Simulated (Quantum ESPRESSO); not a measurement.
# CrAgS2: magnetocrystalline anisotropy

Which axis do the moments of CrAgS2 prefer, and by how much?

Method: PBE; plane waves with PseudoDojo 0.4.1 SR PBE standard potentials, then spin–orbit coupling on the fully relativistic files of the same set, in Quantum ESPRESSO 7.5.

The database entry behind the starting cell differs from later determinations by our own check (c about 0.3 % short), so it need not match the best structure at ambient conditions.

## Step 1: The starting structure

The structure is trigonal, space group R3m (No. 160). Conventional cell: a = 3.497 Å, b = 3.497 Å, c = 20.481 Å, α = 90.00°, β = 90.00°, γ = 120.00°. Nearest to Cr lie 6 S at 2.39 to 2.45 Å. Nearest to Ag lie 4 S at 2.36 to 2.71 Å. Nearest to S lie 1 Ag at 2.36 Å and 3 Cr at 2.39 Å. S has 3 Cr at 2.45 Å and 3 Ag at 2.71 Å nearest. Farther neighbours and most contacts between anions are not listed.

The cell comes from the Crystallography Open Database.

The settings of this session are cheaper than careful work needs (see the inputs), so it shows what such settings give, not the properties of the crystal.

## Step 2: Collinear run on scalar-relativistic files

File pw.in:

```
&CONTROL
  calculation = 'scf'
  prefix = 'pwscf'
  outdir = './tmp'
  pseudo_dir = './pseudo'
  disk_io = 'low'
/
&SYSTEM
  ibrav = 0
  celldm(1) = 8
  nat = 4
  ntyp = 3
  ecutwfc = 94
  nbnd = 30
  occupations = 'smearing'
  smearing = 'fd'
  degauss = 0.00367493
  nspin = 2
  starting_magnetization(1) = 0.2143
  starting_magnetization(2) = 0
  starting_magnetization(3) = 0
/
&ELECTRONS
  conv_thr = 8d-11
  electron_maxstep = 150
  mixing_beta = 0.3
/
ATOMIC_SPECIES
Cr     51.9961 Cr.upf
Ag    107.8682 Ag.upf
S      32.0600 S.upf
CELL_PARAMETERS alat
   0.4130705092666    0.2384863697119    1.6126450316025
  -0.4130705092666    0.2384863697119    1.6126450316025
   0.0000000000000   -0.4769727394473    1.6126450316025
ATOMIC_POSITIONS crystal
Cr      0.0000000000    0.0000000000    0.0000000000
Ag      0.1560000000    0.1560000000    0.1560000000
S       0.2713000000    0.2713000000    0.2713000000
S       0.7341000000    0.7341000000    0.7341000000
K_POINTS automatic
4 4 4 0 0 0
```

Started as:

```bash
> OMP_NUM_THREADS=1 mpirun -n 4 pw.x -nk 4 -in pw.in > pw.out
```

Numbers of over 12 decimals in the logs are rounded to 6 here.

Output:

```text
Program PWSCF v.7.5 starts

     Message from routine setup:
     using ibrav=0 with symmetry is DISCOURAGED, use correct ibrav instead

     K-points division:     npool     =       4
     Subspace diagonalization in iterative solution of the eigenvalue problem:

     G-vector sticks info
     --------------------
     sticks:   dense  smooth     PW     G-vecs:    dense   smooth      PW
     Sum        2585    2585    761                60103    60103    9589

     Using Slab Decomposition

     bravais-lattice index     =            0
     lattice parameter (alat)  =       8.0000  a.u.
     unit-cell volume          =     488.0314 (a.u.)^3
     number of atoms/cell      =            4
     number of atomic types    =            3
     number of electrons       =        45.00
     number of Kohn-Sham states=           30
     kinetic-energy cutoff     =      94.0000  Ry
     charge density cutoff     =     376.0000  Ry
     scf convergence threshold =      8.0E-11
     mixing beta               =       0.3000
     number of iterations used =            8  plain     mixing
     Exchange-correlation= PBE
                           (   1   4   3   4   0   0   0)

     celldm(1)=   8.000000  celldm(2)=   0.000000  celldm(3)=   0.000000
     celldm(4)=   0.000000  celldm(5)=   0.000000  celldm(6)=   0.000000

     crystal axes: (cart. coord. in units of alat)
               a(1) = (   0.413071   0.238486   1.612645 )
               a(2) = (  -0.413071   0.238486   1.612645 )
               a(3) = (   0.000000  -0.476973   1.612645 )

     reciprocal axes: (cart. coord. in units 2 pi/alat)
               b(1) = (  1.210447  0.698852  0.206700 )
               b(2) = ( -1.210447  0.698852  0.206700 )
               b(3) = (  0.000000 -1.397704  0.206700 )

     PseudoPot. # 1 for Cr read from file:
     Cr.upf
     Pseudo is Norm-conserving + core correction, Zval = 14.0
     Generated using ONCVPSP code by D. R. Hamann
     Using radial grid of 1638 points,  6 beta functions with:
                l(1) =   0
                l(2) =   0
                l(3) =   1
                l(4) =   1
                l(5) =   2
                l(6) =   2

     PseudoPot. # 2 for Ag read from file:
     Ag.upf
     Pseudo is Norm-conserving + core correction, Zval = 19.0
     Generated using ONCVPSP code by D. R. Hamann
     Using radial grid of 1538 points,  6 beta functions with:
                l(1) =   0
                l(2) =   0
                l(3) =   1
                l(4) =   1
                l(5) =   2
                l(6) =   2

     PseudoPot. # 3 for S  read from file:
     S.upf
     Pseudo is Norm-conserving + core correction, Zval =  6.0
     Generated using ONCVPSP code by D. R. Hamann
     Using radial grid of 1146 points,  6 beta functions with:
                l(1) =   0
                l(2) =   0
                l(3) =   1
                l(4) =   1
                l(5) =   2
                l(6) =   2

     atomic species   valence    mass     pseudopotential
     Cr               14.00    51.99610     Cr( 1.00)
     Ag               19.00   107.86820     Ag( 1.00)
     S                 6.00    32.06000     S ( 1.00)

     Starting magnetic structure
     atomic species   magnetization
     Cr              0.214
     Ag              0.000
     S               0.000

      6 Sym. Ops. (no inversion) found

   Cartesian axes

     site n.     atom                  positions (alat units)
         1        Cr     tau(   1) = (   0.0000000   0.0000000   0.0000000  )
         2        Ag     tau(   2) = (  -0.0000000  -0.0000000   0.7547179  )
         3        S      tau(   3) = (   0.0000000  -0.0000000   1.3125318  )
         4        S      tau(   4) = (   0.0000000  -0.0000000   3.5515282  )

     number of k points=    13  Fermi-Dirac smearing, width (Ry)=  0.0037
                       cart. coord. in units 2pi/alat
        k(    1) = (   0.0000000   0.0000000   0.0000000), wk =   0.0156250
        k(    2) = (   0.0000000  -0.3494260   0.0516749), wk =   0.0937500
        k(    3) = (   0.0000000   0.6988520  -0.1033499), wk =   0.0468750
        k(    4) = (  -0.3026118  -0.1747130   0.1033499), wk =   0.0937500
        k(    5) = (  -0.3026118   0.8735649  -0.0516749), wk =   0.1875000
        [... 8 further k-points ...]

     Dense  grid:    60103 G-vectors     FFT dimensions: (  90,  90,  90)

     Generating pointlists ...
     new r_m :   0.2325 (alat units)  1.8597 (a.u.) for type    1
     new r_m :   0.2301 (alat units)  1.8408 (a.u.) for type    2
     new r_m :   0.2301 (alat units)  1.8408 (a.u.) for type    3

     Initial potential from superposition of free atoms

     starting charge      44.9980, renormalised to      45.0000
     Starting wfcs are   28 randomized atomic wfcs +    2 random wfcs

     Self-consistent Calculation

     iteration #  1     ecut=    94.00 Ry     beta= 0.30
     Davidson diagonalization with overlap
     ethr =  1.00E-02,  avg # of iterations =  5.1

     total energy              =    -532.11966090 Ry
     estimated scf accuracy    <       0.84203000 Ry

     total magnetization       =     2.83 Bohr mag/cell
     absolute magnetization    =     2.93 Bohr mag/cell

     iteration #  2     ecut=    94.00 Ry     beta= 0.30
     Davidson diagonalization with overlap
     ethr =  1.87E-03,  avg # of iterations =  2.1

     total energy              =    -532.22661533 Ry
     estimated scf accuracy    <       0.51490325 Ry

     total magnetization       =     3.00 Bohr mag/cell
     absolute magnetization    =     3.27 Bohr mag/cell

     iteration #  3     ecut=    94.00 Ry     beta= 0.30
     Davidson diagonalization with overlap
     ethr =  1.14E-03,  avg # of iterations =  1.6

     total energy              =    -532.32296775 Ry
     estimated scf accuracy    <       0.09404794 Ry

     total magnetization       =     3.00 Bohr mag/cell
     absolute magnetization    =     3.22 Bohr mag/cell

     [... further iterations left out ...]

     iteration # 13     ecut=    94.00 Ry     beta= 0.30
     Davidson diagonalization with overlap
     ethr =  3.91E-11,  avg # of iterations =  3.6

     total energy              =    -532.33818343 Ry
     estimated scf accuracy    <          2.2E-09 Ry

     total magnetization       =     3.00 Bohr mag/cell
     absolute magnetization    =     3.33 Bohr mag/cell

     iteration # 14     ecut=    94.00 Ry     beta= 0.30
     Davidson diagonalization with overlap
     ethr =  4.94E-12,  avg # of iterations =  2.2

     total energy              =    -532.33818343 Ry
     estimated scf accuracy    <          8.5E-10 Ry

     total magnetization       =     3.00 Bohr mag/cell
     absolute magnetization    =     3.33 Bohr mag/cell

     iteration # 15     ecut=    94.00 Ry     beta= 0.30
     Davidson diagonalization with overlap
     ethr =  1.88E-12,  avg # of iterations =  2.0

     total energy              =    -532.33818343 Ry
     estimated scf accuracy    <          2.1E-10 Ry

     total magnetization       =     3.00 Bohr mag/cell
     absolute magnetization    =     3.33 Bohr mag/cell

     iteration # 16     ecut=    94.00 Ry     beta= 0.30
     Davidson diagonalization with overlap
     ethr =  4.74E-13,  avg # of iterations =  2.3

     Magnetic moment per site  (integrated on atomic sphere of radius R)
     atom   1 (R=0.232)  charge= 11.8428  magn=  2.7034
     atom   2 (R=0.230)  charge= 16.4167  magn=  0.0039
     atom   3 (R=0.230)  charge=  4.0315  magn= -0.0705
     atom   4 (R=0.230)  charge=  4.0044  magn= -0.0330

     End of self-consistent calculation

     [... lines left out ...]
     the Fermi energy is    10.6337 ev

!    total energy              =    -532.33818343 Ry
     estimated scf accuracy    <          4.7E-11 Ry
     smearing contrib. (-TS)   =      -0.00000225 Ry
     internal energy E=F+TS    =    -532.33818119 Ry

     The total energy is F=E-TS. E is the sum of the following terms:
     one-electron contribution =    -277.67947675 Ry
     hartree contribution      =     156.66211857 Ry
     xc contribution           =     -85.60143336 Ry
     ewald contribution        =    -325.71938965 Ry

     total magnetization       =     3.00 Bohr mag/cell
     absolute magnetization    =     3.33 Bohr mag/cell

     convergence has been achieved in  16 iterations

=------------------------------------------------------------------------------=
   JOB DONE.
=------------------------------------------------------------------------------=
```

Run time: 3.1 min. Hardware: 4 MPI ranks of Arm Neoverse V1, shared host; peak memory 1.2 GiB; 12 min of CPU time.

Spin moment in the atom's sphere by atom:

| atom | spin moment in the atom's sphere (μB) |
| --- | --- |
| Cr1 | 2.70 |
| Ag2 | 0.00 |
| S3 | -0.07 |
| S4 | -0.03 |

Numbers from this step:

```
smearing term TS       : 3.06e-5 eV
magnetization          : 3 μB
absolute magnetization : 3.327 μB
final state            : ferromagnetic
```

## Step 3: One pass along [001] on 5×5×5

Each pass runs in a folder of its own that holds a copy of a collinear save from that input. The collinear spin density is turned to the axis, and its potential is diagonalised once with spin–orbit coupling on fully relativistic PseudoDojo files; the sums over occupied states, with the smearing term, are then compared.

File pass.in:

```
&CONTROL
  calculation = 'nscf'
  prefix = 'pwscf'
  outdir = './tmp'
  pseudo_dir = './pseudo_fr'
  disk_io = 'nowf'
/
&SYSTEM
  ibrav = 0
  celldm(1) = 8
  nat = 4
  ntyp = 3
  ecutwfc = 94
  nbnd = 56
  occupations = 'smearing'
  smearing = 'fd'
  degauss = 0.00367493
  noncolin = .true.
  lspinorb = .true.
  lforcet = .true.
  starting_magnetization(1) = 0.2143
  angle1(1) = 180
  angle2(1) = 0
  starting_magnetization(2) = 0
  angle1(2) = 180
  angle2(2) = 0
  starting_magnetization(3) = 0
  angle1(3) = 180
  angle2(3) = 0
/
&ELECTRONS
  conv_thr = 8d-11
  electron_maxstep = 150
  mixing_beta = 0.3
  startingpot = 'file'
  startingwfc = 'random'
  diago_thr_init = 1d-09
  diago_full_acc = .true.
/
ATOMIC_SPECIES
Cr     51.9961 Cr.upf
Ag    107.8682 Ag.upf
S      32.0600 S.upf
CELL_PARAMETERS alat
   0.4130705092666    0.2384863697119    1.6126450316025
  -0.4130705092666    0.2384863697119    1.6126450316025
   0.0000000000000   -0.4769727394473    1.6126450316025
ATOMIC_POSITIONS crystal
Cr      0.0000000000    0.0000000000    0.0000000000
Ag      0.1560000000    0.1560000000    0.1560000000
S       0.2713000000    0.2713000000    0.2713000000
S       0.7341000000    0.7341000000    0.7341000000
K_POINTS automatic
5 5 5 0 0 0
```

Started as:

```bash
> OMP_NUM_THREADS=1 mpirun -n 4 pw.x -nk 4 -in pass.in > pass.out
```

Output:

```text
[banner, memory and clock lines left out]
Program PWSCF v.7.5 starts

     Fixed quantization axis for GGA:     0.000000    0.000000   -1.000000
     Message from routine setup:
     using ibrav=0 with symmetry is DISCOURAGED, use correct ibrav instead

     bravais-lattice index     =            0
     lattice parameter (alat)  =       8.0000  a.u.
     unit-cell volume          =     488.0314 (a.u.)^3
     number of atoms/cell      =            4
     number of atomic types    =            3
     number of electrons       =        45.00
     number of Kohn-Sham states=           56
     kinetic-energy cutoff     =      94.0000  Ry
     charge density cutoff     =     376.0000  Ry
     Exchange-correlation= PBE
                           (   1   4   3   4   0   0   0)
     Noncollinear calculation with spin-orbit

     [... lines left out ...]
     PseudoPot. # 1 for Cr read from file:
     Cr.upf
     Pseudo is Norm-conserving + core correction, Zval = 14.0

     PseudoPot. # 2 for Ag read from file:
     Ag.upf
     Pseudo is Norm-conserving + core correction, Zval = 19.0

     PseudoPot. # 3 for S  read from file:
     S.upf
     Pseudo is Norm-conserving + core correction, Zval =  6.0

     atomic species   valence    mass     pseudopotential
     Cr               14.00    51.99610     Cr( 1.00)
     Ag               19.00   107.86820     Ag( 1.00)
     S                 6.00    32.06000     S ( 1.00)

      6 Sym. Ops. (no inversion) found

   Cartesian axes

     site n.     atom                  positions (alat units)
         1        Cr     tau(   1) = (   0.0000000   0.0000000   0.0000000  )
         2        Ag     tau(   2) = (  -0.0000000  -0.0000000   0.7547179  )
         3        S      tau(   3) = (   0.0000000  -0.0000000   1.3125318  )
         4        S      tau(   4) = (   0.0000000  -0.0000000   3.5515282  )

     number of k points=    25  Fermi-Dirac smearing, width (Ry)=  0.0037

     Dense  grid:    60103 G-vectors     FFT dimensions: (  90,  90,  90)

     Generating pointlists ...
     new r_m :   0.2325 (alat units)  1.8597 (a.u.) for type    1
     new r_m :   0.2301 (alat units)  1.8408 (a.u.) for type    2
     new r_m :   0.2301 (alat units)  1.8408 (a.u.) for type    3
     Message from routine read_rhog:
     some spin components not found

 -----------
Spin angles Theta, Phi (degree) = 180.0000  0.0000
 -----------

     The potential is recalculated from file :
     [... lines left out ...]
     Starting wfcs are random

     Band Structure Calculation
     Davidson diagonalization with overlap

     ethr =  1.00E-09,  avg # of iterations = 51.2

     End of band structure calculation

------
 eband, Ef (eV) =   -575.659556        10.736333
------
     [... lines left out ...]
     the Fermi energy is    10.7363 ev
     (compare with:    10.6337 eV, computed in scf)
```

Elapsed: 8.7 min, on 4 MPI ranks; peak memory 0.96 GiB.

## Step 4: One pass along (-0.50 0.87 0.00) on 5×5×5

Changes to pass.in since step 3:

```diff
@@ -21,10 +21,10 @@
   starting_magnetization(1) = 0.2143
-  angle1(1) = 180
-  angle2(1) = 0
+  angle1(1) = 90
+  angle2(1) = 120
   starting_magnetization(2) = 0
-  angle1(2) = 180
-  angle2(2) = 0
+  angle1(2) = 90
+  angle2(2) = 120
   starting_magnetization(3) = 0
-  angle1(3) = 180
-  angle2(3) = 0
+  angle1(3) = 90
+  angle2(3) = 120
 /
```

Output:

```text
     [... lines left out ...]
Program PWSCF v.7.5 starts
     [... lines left out ...]
     number of atoms/cell      =            4
     [... lines left out ...]
     number of electrons       =        45.00
     number of Kohn-Sham states=           56
     kinetic-energy cutoff     =      94.0000  Ry
     charge density cutoff     =     376.0000  Ry
     [... lines left out ...]
     Noncollinear calculation with spin-orbit
     [... lines left out ...]
      2 Sym. Ops. (no inversion) found
     [... lines left out ...]
     number of k points=    75  Fermi-Dirac smearing, width (Ry)=  0.0037
     [... lines left out ...]
Spin angles Theta, Phi (degree) =  90.0000120.0000
     [... lines left out ...]
 eband, Ef (eV) =   -575.659685        10.736124
     [... lines left out ...]
     the Fermi energy is    10.7361 ev
     (compare with:    10.6337 eV, computed in scf)
```

The job ended after 24 min (4 MPI ranks; peak memory 0.97 GiB; 1.6 h of CPU time).

## Step 5: One pass along (0.00 1.00 0.00) on 5×5×5

Changes to pass.in since step 4:

```diff
@@ -22,9 +22,9 @@
   angle1(1) = 90
-  angle2(1) = 120
+  angle2(1) = 90
   starting_magnetization(2) = 0
   angle1(2) = 90
-  angle2(2) = 120
+  angle2(2) = 90
   starting_magnetization(3) = 0
   angle1(3) = 90
-  angle2(3) = 120
+  angle2(3) = 90
 /
```

Output:

```text
     [... lines left out ...]
Program PWSCF v.7.5 starts
     [... lines left out ...]
     number of atoms/cell      =            4
     [... lines left out ...]
     number of electrons       =        45.00
     number of Kohn-Sham states=           56
     kinetic-energy cutoff     =      94.0000  Ry
     charge density cutoff     =     376.0000  Ry
     [... lines left out ...]
     Noncollinear calculation with spin-orbit
     [... lines left out ...]
      2 Sym. Ops. (no inversion) found
     [... lines left out ...]
     number of k points=    65  Fermi-Dirac smearing, width (Ry)=  0.0037
     [... lines left out ...]
Spin angles Theta, Phi (degree) =  90.0000 90.0000
     [... lines left out ...]
 eband, Ef (eV) =   -575.659685        10.736124
     [... lines left out ...]
     the Fermi energy is    10.7361 ev
     (compare with:    10.6337 eV, computed in scf)
```

Elapsed: 22 min, on 4 MPI ranks; peak memory 0.97 GiB; 86 min of CPU time.

## Step 6: The smearing term

The sum of energies times occupations is what pw.x prints as eband (for fewer than 100 k points). With Fermi–Dirac smearing the quantity to compare holds −TS as well, computed here from the energies and weights in the run's XML file (meV a cell, from the first axis, mesh 5×5×5):

| axis | plain sum | −TS | free energy |
| --- | --- | --- | --- |
| [001] | 0.0000 | 0.0000 | 0.0000 |
| (-0.50 0.87 0.00) | -0.1286 | 0.0001 | -0.1285 |
| (0.00 1.00 0.00) | -0.1286 | 0.0001 | -0.1285 |

## Step 7: Anisotropy

A pass yields neither state nor moment: for the force theorem these columns are the collinear run's. Anisotropy, by row:

| way | mesh | axis | state | energy less the first axis' (meV a primitive cell) | largest spin moment (μB) | CPU time (s) |
| --- | --- | --- | --- | --- | --- | --- |
| force theorem | 5x5x5 | [001] | ferromagnetic | 0 | 2.703 | 2081 |
| force theorem | 5x5x5 | (-0.50 0.87 0.00) | ferromagnetic | -0.1285 | 2.703 | 5710 |
| force theorem | 5x5x5 | (0.00 1.00 0.00) | ferromagnetic | -0.1285 | 2.703 | 5149 |

## Step 8: Results

```json
{
  "state": "ferromagnetic",
  "largest spin moment": "2.70 μB",
  "easy axis of those tried": "(-0.50 0.87 0.00) and (0.00 1.00 0.00), alike",
  "energy along (-0.50 0.87 0.00) less [001] (force theorem)": "-0.129 meV a primitive cell, -0.28 MJ/m³"
}
```

**Reading.** On 5×5×5 the smearing term changes the differences by under a twentieth of the largest. The axes (-0.50 0.87 0.00) and (0.00 1.00 0.00) lie lowest and too near each other to be told apart. One mesh cannot show that the size is converged. Shape anisotropy is not included. The moments were started parallel in the primitive cell; if the crystal orders otherwise, its anisotropy is another. No Hubbard term acts here. In such compounds local and semilocal functionals without one often delocalise the d electrons, and can shrink or lose moments and miss the size, sign and order of the couplings.

[Logs and program files are shortened in this print: banners, set-up blocks, solver, clock and traceback lines can be left out without a mark of their own.]

[Logs are printed without paths, hosts, clocks, repeated set-up lines and the standing remarks that a program may print on its own settings, such as how far it seeks lower states.]

[Hosts, paths, dates, database ids (printed as entryN), source tags and the programs' standing remarks are cut or masked in the printed files.]

[Where a cell is said to come from a database of computed structures, the database is the Materials Project.]
